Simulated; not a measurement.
# Sr2GaSbO6 (I4/m): the LDA gap against the k mesh of the density

How far can the k mesh of the density be lowered for the gap of Sr2GaSbO6 (I4/m)?

Calculated with an electronic-structure code; DFT, LDA, plane waves, PAW; PAW set soft_1.

Report form: the programs' logs are mostly left out.

### Step 1. The starting structure

It takes space group I4/m (No. 87, tetragonal). Conventional cell: a = 5.595 Å, b = 5.595 Å, c = 8.106 Å, α = 90.00°, β = 90.00°, γ = 90.00°. Nearest to Sr lie 12 O at 2.61 to 3.07 Å. Nearest to Ga lie 6 O at 2.00 to 2.04 Å. Nearest to Sb lie 6 O at 2.01 Å. Nearest to O lie 1 Ga at 2.00 Å and 1 Sb at 2.01 Å and 4 Sr at 2.61 to 3.07 Å. O has 1 Sb at 2.01 Å and 1 Ga at 2.04 Å and 4 Sr at 2.80 Å nearest. Farther neighbours and most contacts between anions are not listed.

The cell and positions are those that the Materials Project relaxed with its own functionals (PBE, PBE+U or r2SCAN), kept fixed. Spin-orbit coupling is left out unless a step names it.

### Step 2. k mesh of the density: 2×2×2

The input, input.yaml:

```yaml
crystal:
  lattice:
    - [-2.797294, 2.797294, 4.052986]
    - [2.797294, -2.797294, 4.052986]
    - [2.797294, 2.797294, -4.052986]
  atoms:
    - { symbol: Sr, position: [0.75, 0.25, 0.5] }
    - { symbol: Sr, position: [0.25, 0.75, 0.5] }
    - { symbol: Ga, position: [0.0, 0.0, 0.0] }
    - { symbol: Sb, position: [0.5, 0.5, 0.0] }
    - { symbol: O, position: [0.791948, 0.708613, 0.500561] }
    - { symbol: O, position: [0.291387, 0.791948, 0.083335] }
    - { symbol: O, position: [0.708613, 0.208052, 0.916665] }
    - { symbol: O, position: [0.208052, 0.291387, 0.499439] }
    - { symbol: O, position: [0.747908, 0.747908, 0.0] }
    - { symbol: O, position: [0.252092, 0.252092, 0.0] }
kpoints:
  mp_grid: { grid: [2, 2, 2] }
  band_path:
    path:
      - [0.0, 0.0, 0.0]
      - [0.0, 0.0, 0.5]
      - [0.25, 0.25, 0.25]
      - [0.0, 0.5, 0.0]
      - [0.5, 0.5, -0.5]
      - [0.36908746, 0.63091254, -0.36908746]
      - [-0.36908746, 0.36908746, 0.36908746]
      - [-0.23817492, 0.23817492, 0.5]
      - [0.0, 0.0, 0.1666666667]
    npoints: 1
hamiltonian:
  xc: lda
  pseudopotentials: { kind: paw, paw: { folder: soft_1 }, xc_functional: pbe }
scf:
  occupations: { method: fixed }
  n_extra_bands: 7
output:
  eigenvalues: true
```

Launch:

```bash
$ dft run input.yaml --threads 24 --pin off --max-ram 82944MiB --backend cuda --events-out ev --progress --plain --runs-dir out --devices 1 --max-vram 78GiB
```

Run time: 1 s. Hardware: 1 × NVIDIA GB200 (shared by 2 runs) with 24 threads of Arm Neoverse V2, shared host; peak memory 1 GiB; 2.4 s of CPU time.

Numbers from this step:

| Quantity | Value |
| --- | --- |
| gap | 1.172 eV |
| valence top at | k = (0.000, 0.000, 0.167) |
| conduction bottom at | Γ |
| least direct gap | 1.174 eV |

The gap is indirect, with the least direct gap 0.002 eV higher.

### Step 3. k mesh of the density: 4×4×4

input.yaml: that of step 2 with these lines changed.

```diff
@@ -17,3 +17,3 @@
 kpoints:
-  mp_grid: { grid: [2, 2, 2] }
+  mp_grid: { grid: [4, 4, 4] }
   band_path:
```

Elapsed: 1.4 s, on 1 × NVIDIA GB200 (shared by 2 runs) with 24 threads; peak memory 1 GiB.

This step gave:

```yaml
gap: 1.205 eV
valence_top_at: k = (0.000, 0.000, 0.167)
conduction_bottom_at: Γ
least_direct_gap: 1.208 eV
```

The gap is 1.205 eV, +0.033 eV from the run before at this level.

### Step 4. k mesh of the density: 6×6×6 (the default)

input.yaml, the sections that differ from step 3:

```yaml
kpoints:
  mp_grid: { grid: [6, 6, 6] }
  band_path:
    path:
      - [[0.0, 0.0, 0.0], [0.0, 0.0, 0.5], [0.25, 0.25, 0.25], [0.0, 0.5, 0.0], [0.0, 0.0, 0.0], [0.5, 0.5, -0.5], [0.36908746, 0.63091254, -0.36908746]]
      - [[-0.36908746, 0.36908746, 0.36908746], [0.0, 0.0, 0.0]]
      - [[0.0, 0.0, 0.5], [-0.23817492, 0.23817492, 0.5]]
      - [[0.5, 0.5, -0.23817492], [0.5, 0.5, -0.5]]
    npoints: 10
scf:
  occupations: { method: fermi_dirac, width: 0.02 }
  n_extra_bands: 7
# crystal, hamiltonian, output: as in step 3
```

The job ended after 3 s (1 × NVIDIA GB200 (shared by 2 runs) with 24 threads; peak memory 0.97 GiB).

Numbers from this step:

* gap: 1.206 eV
* valence top at: k = (0.000, 0.000, 0.167)
* conduction bottom at: Γ
* least direct gap: 1.209 eV

The gap is 1.206 eV, as in the run before at this level.

### Step 5. k mesh of the density: 8×8×8

input.yaml, the sections that differ from step 4:

```yaml
kpoints:
  mp_grid: { grid: [8, 8, 8] }
  band_path:
    path:
      - [0.0, 0.0, 0.0]
      - [0.0, 0.0, 0.5]
      - [0.25, 0.25, 0.25]
      - [0.0, 0.5, 0.0]
      - [0.5, 0.5, -0.5]
      - [0.36908746, 0.63091254, -0.36908746]
      - [-0.36908746, 0.36908746, 0.36908746]
      - [-0.23817492, 0.23817492, 0.5]
      - [0.0, 0.0, 0.1666666667]
    npoints: 1
scf:
  occupations: { method: fixed }
  n_extra_bands: 7
# crystal, hamiltonian, output: as in step 4
```

The job ended after 2.1 s (1 × NVIDIA GB200 (shared by 2 runs) with 24 threads; peak memory 1 GiB).

Numbers from this step:

| Property | Result |
| --- | --- |
| gap | 1.206 eV |
| valence top at | k = (0.000, 0.000, 0.167) |
| conduction bottom at | Γ |
| least direct gap | 1.209 eV |

The gap is 1.206 eV, as in the run before at this level.

### Step 6. The series

Differences are against the last row; a negative gap means that bands overlap, and a run with a band path holds that path's time. Times are wall times on 1 × NVIDIA GB200 (shared by 2 runs) with 24 threads of Arm Neoverse V2, shared host, good to a factor of about two.

| k mesh of the density | gap (eV) | direct gap (eV) | gap error (eV) | energy error (meV/atom) | irreducible k | time |
| --- | --- | --- | --- | --- | --- | --- |
| 2×2×2 | 1.172 | 1.174 | −0.034 | +22.9 | 4 | 1 s |
| 4×4×4 | 1.205 | 1.208 | −0.0004 | +0.1 | 14 | 1.4 s |
| 6×6×6 | 1.206 | 1.209 | +0.000 | +0.0 | 36 | 3 s |
| 8×8×8 | 1.206 | 1.209 | +0.000 | +0.0 | 78 | 2.1 s |

### Step 7. Outcome

```yaml
2x2x2: 1.172 eV
4x4x4: 1.205 eV
6x6x6: 1.206 eV
8x8x8: 1.206 eV
```

What this shows: The gap holds to 0.02 eV from 4×4×4 on. At 2×2×2 the gap is off by −0.034 eV and the energy by +23 meV/atom. The gap is read over the mesh and added points near the edges, so meshes differ mainly through the density and, for a hybrid, the exchange operator.

[Paths, hosts, dates, memory and timing lines, banners, echoed tables and standing remarks are left out of the program output.]

[Logs are printed without paths, hosts, clocks, repeated set-up lines and the standing remarks that a program may print on its own settings, such as how far it seeks lower states.]

[Runs of the session that timed out or met a known fault of the program may be left out.]

[Cells called generated may have been cut or substituted from an entry of the Crystallography Open Database or the Materials Project.]

[Hosts, paths, dates, database ids (printed as entryN), source tags and the programs' standing remarks are cut or masked in the printed files.]
